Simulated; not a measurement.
## Sensitivity of the G0W0 gap of VAg3O4 (C2/c)

Aim: change settings of a G0W0 run on VAg3O4 (C2/c) and see what moves.

Program: an electronic-structure code. Level of theory: G0W0 on LDA, plane waves, PAW. Results are calculated unless marked as measured.

This is a report of a sequence of runs, with most program output left out.

In doubt: the elements are of a kind flagged for part-filled d or f shells, though by formal charges that shell is empty here, so the flag may not apply.

## (1) The structure

Symmetry: C2/c, No. 15, monoclinic system. Conventional cell: a = 10.177 Å, b = 4.979 Å, c = 10.215 Å, α = 90.00°, β = 115.69°, γ = 90.00°. V has 4 O at 1.71 to 1.74 Å nearest. Ag has 4 O at 2.17 to 2.51 Å nearest. Nearest to Ag lie 4 O at 2.36 to 2.38 Å. Nearest to O lie 1 V at 1.74 Å and 3 Ag at 2.17 to 2.45 Å. Nearest to O lie 1 V at 1.71 Å and 3 Ag at 2.20 to 2.51 Å. Farther neighbours and most contacts between anions are not listed.

The cell and positions come from the Crystallography Open Database and are kept as given unless a step says otherwise. The default PAW set here is soft_2. Its files were made with PBE.

## (2) The base run: 2×2×2 mesh, 452 empty bands, screening to 90 eV

Now the one-shot GW correction: screening in the RPA, then the self-energy of the levels asked for.

input.yaml

```yaml
crystal:
  lattice:
    - [5.08835, -2.48935, 0.0]
    - [5.08835, 2.48935, 0.0]
    - [-4.4278563185, 0.0, 9.2053392351]
  atoms:
    - { symbol: V, position: [0.53616, 0.46384, 0.25] }
    - { symbol: V, position: [0.46384, 0.53616, 0.75] }
    - { symbol: Ag, position: [0.21932, 0.30098, 0.40231] }
    - { symbol: Ag, position: [0.69902, 0.78068, 0.09769] }
    - { symbol: Ag, position: [0.78068, 0.69902, 0.59769] }
    - { symbol: Ag, position: [0.30098, 0.21932, 0.90231] }
    - { symbol: Ag, position: [0.0, 0.0, 0.0] }
    - { symbol: Ag, position: [0.0, 0.0, 0.5] }
    - { symbol: O, position: [0.85462, 0.38242, 0.21073] }
    - { symbol: O, position: [0.61758, 0.14538, 0.28927] }
    - { symbol: O, position: [0.14538, 0.61758, 0.78927] }
    - { symbol: O, position: [0.38242, 0.85462, 0.71073] }
    - { symbol: O, position: [0.24073, 0.57213, 0.1027] }
    - { symbol: O, position: [0.42787, 0.75927, 0.3973] }
    - { symbol: O, position: [0.75927, 0.42787, 0.8973] }
    - { symbol: O, position: [0.57213, 0.24073, 0.6027] }
kpoints:
  mp_grid: { grid: [2, 2, 2] }
hamiltonian:
  xc: lda
scf:
  occupations: { method: fixed }
gw:
  n_empty_bands: 452
  ecut_chi: 90
  qp_bands: [v4, c4]
  qp_kpoints: band_edges
  screening: { model: contour_deformation }
```

On the command line:

```console
dft run input.yaml --threads 24 --pin off --max-ram 82944MiB --backend cuda --events-out ev --progress --plain --runs-dir out --devices 1 --max-vram 78GiB
```

The job ended after 5 s (1 × NVIDIA GB200 (shared by 2 runs) with 24 threads of Arm Neoverse V2, shared host; peak memory 1.8 GiB; 13 s of CPU time).

This step gave:

```yaml
bands_summed: 546
rpa_eps_infinity_on_this_mesh_eigenvalues: 6.428, 6.598, 7.345
plane_waves_in_the_screening_matrix: 451
q_points_in_the_mesh: 8
g0w0_gap_on_the_mesh: 1.722 eV
k_of_the_valence_top: 0, -0.5, -0.5
k_of_the_conduction_bottom: 0, 0, 0
starting_gap_on_the_mesh: 0.9572 eV
z_at_the_valence_top: 0.7138
z_at_the_conduction_bottom: 0.7470
least_direct_g0w0_gap_on_the_computed_points: 2.205 eV
```

The gap on the mesh goes from 0.96 eV to 1.72 eV, a correction of +0.77 eV. Between the two edge states, bare exchange in place of the xc potential would open the gap by 7.32 eV, and correlation takes back 6.55 eV.

## (3) Variant: static remainder

This step: G0W0 on LDA, plane waves, norm-conserving pseudopotentials.

Edit input.yaml of step 2 so:

```diff
@@ -26,2 +26,3 @@
   xc: lda
+  pseudopotentials: { kind: nc }
 scf:
@@ -29,4 +30,4 @@
 gw:
-  n_empty_bands: 452
-  ecut_chi: 90
+  n_empty_bands: 246
+  ecut_chi: 100
   qp_bands: [v4, c4]
@@ -34 +35,2 @@
   screening: { model: contour_deformation }
+  static_remainder: true
```

The job ended after 4.7 s (1 × NVIDIA GB200 (shared by 2 runs) with 24 threads; peak memory 2.4 GiB).

Against the base:

```tsv
setting	base	variant
files	default PAW	norm-conserving
empty bands	452	246
screening cutoff (eV)	90	100
static remainder	-	true
```

```tsv
quantity	variant	base
starting gap on the mesh	0.963	0.957
G0W0 gap on the mesh	1.898	1.722
least direct G0W0 gap on the computed points	2.329	2.205
Z at the valence top	0.714	0.714
Z at the conduction bottom	0.746	0.747
```

## (4) Variant: plasmon pole at a typed frequency

This step: G0W0 on LDA, plane waves, PAW.

Edit input.yaml of step 3 so:

```diff
@@ -26,3 +26,2 @@
   xc: lda
-  pseudopotentials: { kind: nc }
 scf:
@@ -30,3 +29,3 @@
 gw:
-  n_empty_bands: 246
+  n_empty_bands: 529
   ecut_chi: 100
@@ -34,3 +33,3 @@
   qp_kpoints: band_edges
-  screening: { model: contour_deformation }
-  static_remainder: true
+  screening: { model: godby_needs }
+  plasmon_pole_fit_frequency: 10
```

Run time: 6 s. Hardware: 1 × NVIDIA GB200 (shared by 2 runs) with 24 threads; peak memory 2.1 GiB.

The G0W0 gap on the mesh is 1.738 eV.

Against the base:

```tsv
setting	base	variant
empty bands	452	529
screening cutoff (eV)	90	100
frequency model	contour deformation	plasmon pole
plasmon pole fit frequency	-	10
```

```tsv
quantity	variant	base
starting gap on the mesh	0.957	0.957
G0W0 gap on the mesh	1.738	1.722
least direct G0W0 gap on the computed points	2.224	2.205
Z at the valence top	0.727	0.714
Z at the conduction bottom	0.752	0.747
```

## (5) Summary of results

```
base                              : 1.72 eV, 5 s
static remainder                  : 1.90 eV, 4.7 s
plasmon pole at a typed frequency : 1.74 eV, 6 s
```

**Reading.** Static remainder: the gap moves by +0.18 eV (the plane-wave cutoff goes from 420 to 1170.09 eV); such settings are too crude to quote. The variant differs from the base in files, empty bands, screening cutoff and static remainder together, so the change can't be laid to one of them. This option needs pseudo pair densities, which the log warns can misplace gaps. Plasmon pole at a typed frequency: the gap moves by +0.02 eV. The variant differs from the base in empty bands, screening cutoff, frequency model and plasmon pole fit frequency together, so the change can't be laid to one of them. All runs here use a coarse mesh and modest cutoffs; they test settings and are not final values. The 2×2×2 mesh is coarse for this cell (its supercell is 11 Å along the shortest edge). The RPA ε∞ on it, from the LDA start, is 6.43, 6.60 and 7.34; such meshes misread the long-range screening, most where the gap is narrow. The runs have no spin polarisation. For a closed low-spin shell that is the natural state; where a d or f shell is open it is a constraint, and the gap is then not the crystal's own. A d shell, filled or nearly so, lies near the gap. One-shot GW converges very slowly in bands there, not always from below, and on a semilocal start the gap tends to come out low; starts rich in exact exchange can overshoot instead. With d states at the gap, one-shot GW leans hard on its start. The many-body steps are scalar-relativistic: spin-orbit coupling is not in them.

[Paths, hosts, dates, memory and timing lines, banners, echoed tables and standing remarks are left out of the program output.]

[Logs are printed without paths, hosts, clocks, repeated set-up lines and the standing remarks that a program may print on its own settings, such as how far it seeks lower states.]

[Runs of the session that timed out or met a known fault of the program may be left out.]

[Cells called generated may have been cut or substituted from an entry of the Crystallography Open Database or the Materials Project.]

[Hosts, paths, dates, database ids (printed as entryN), source tags and the programs' standing remarks are cut or masked in the printed files.]
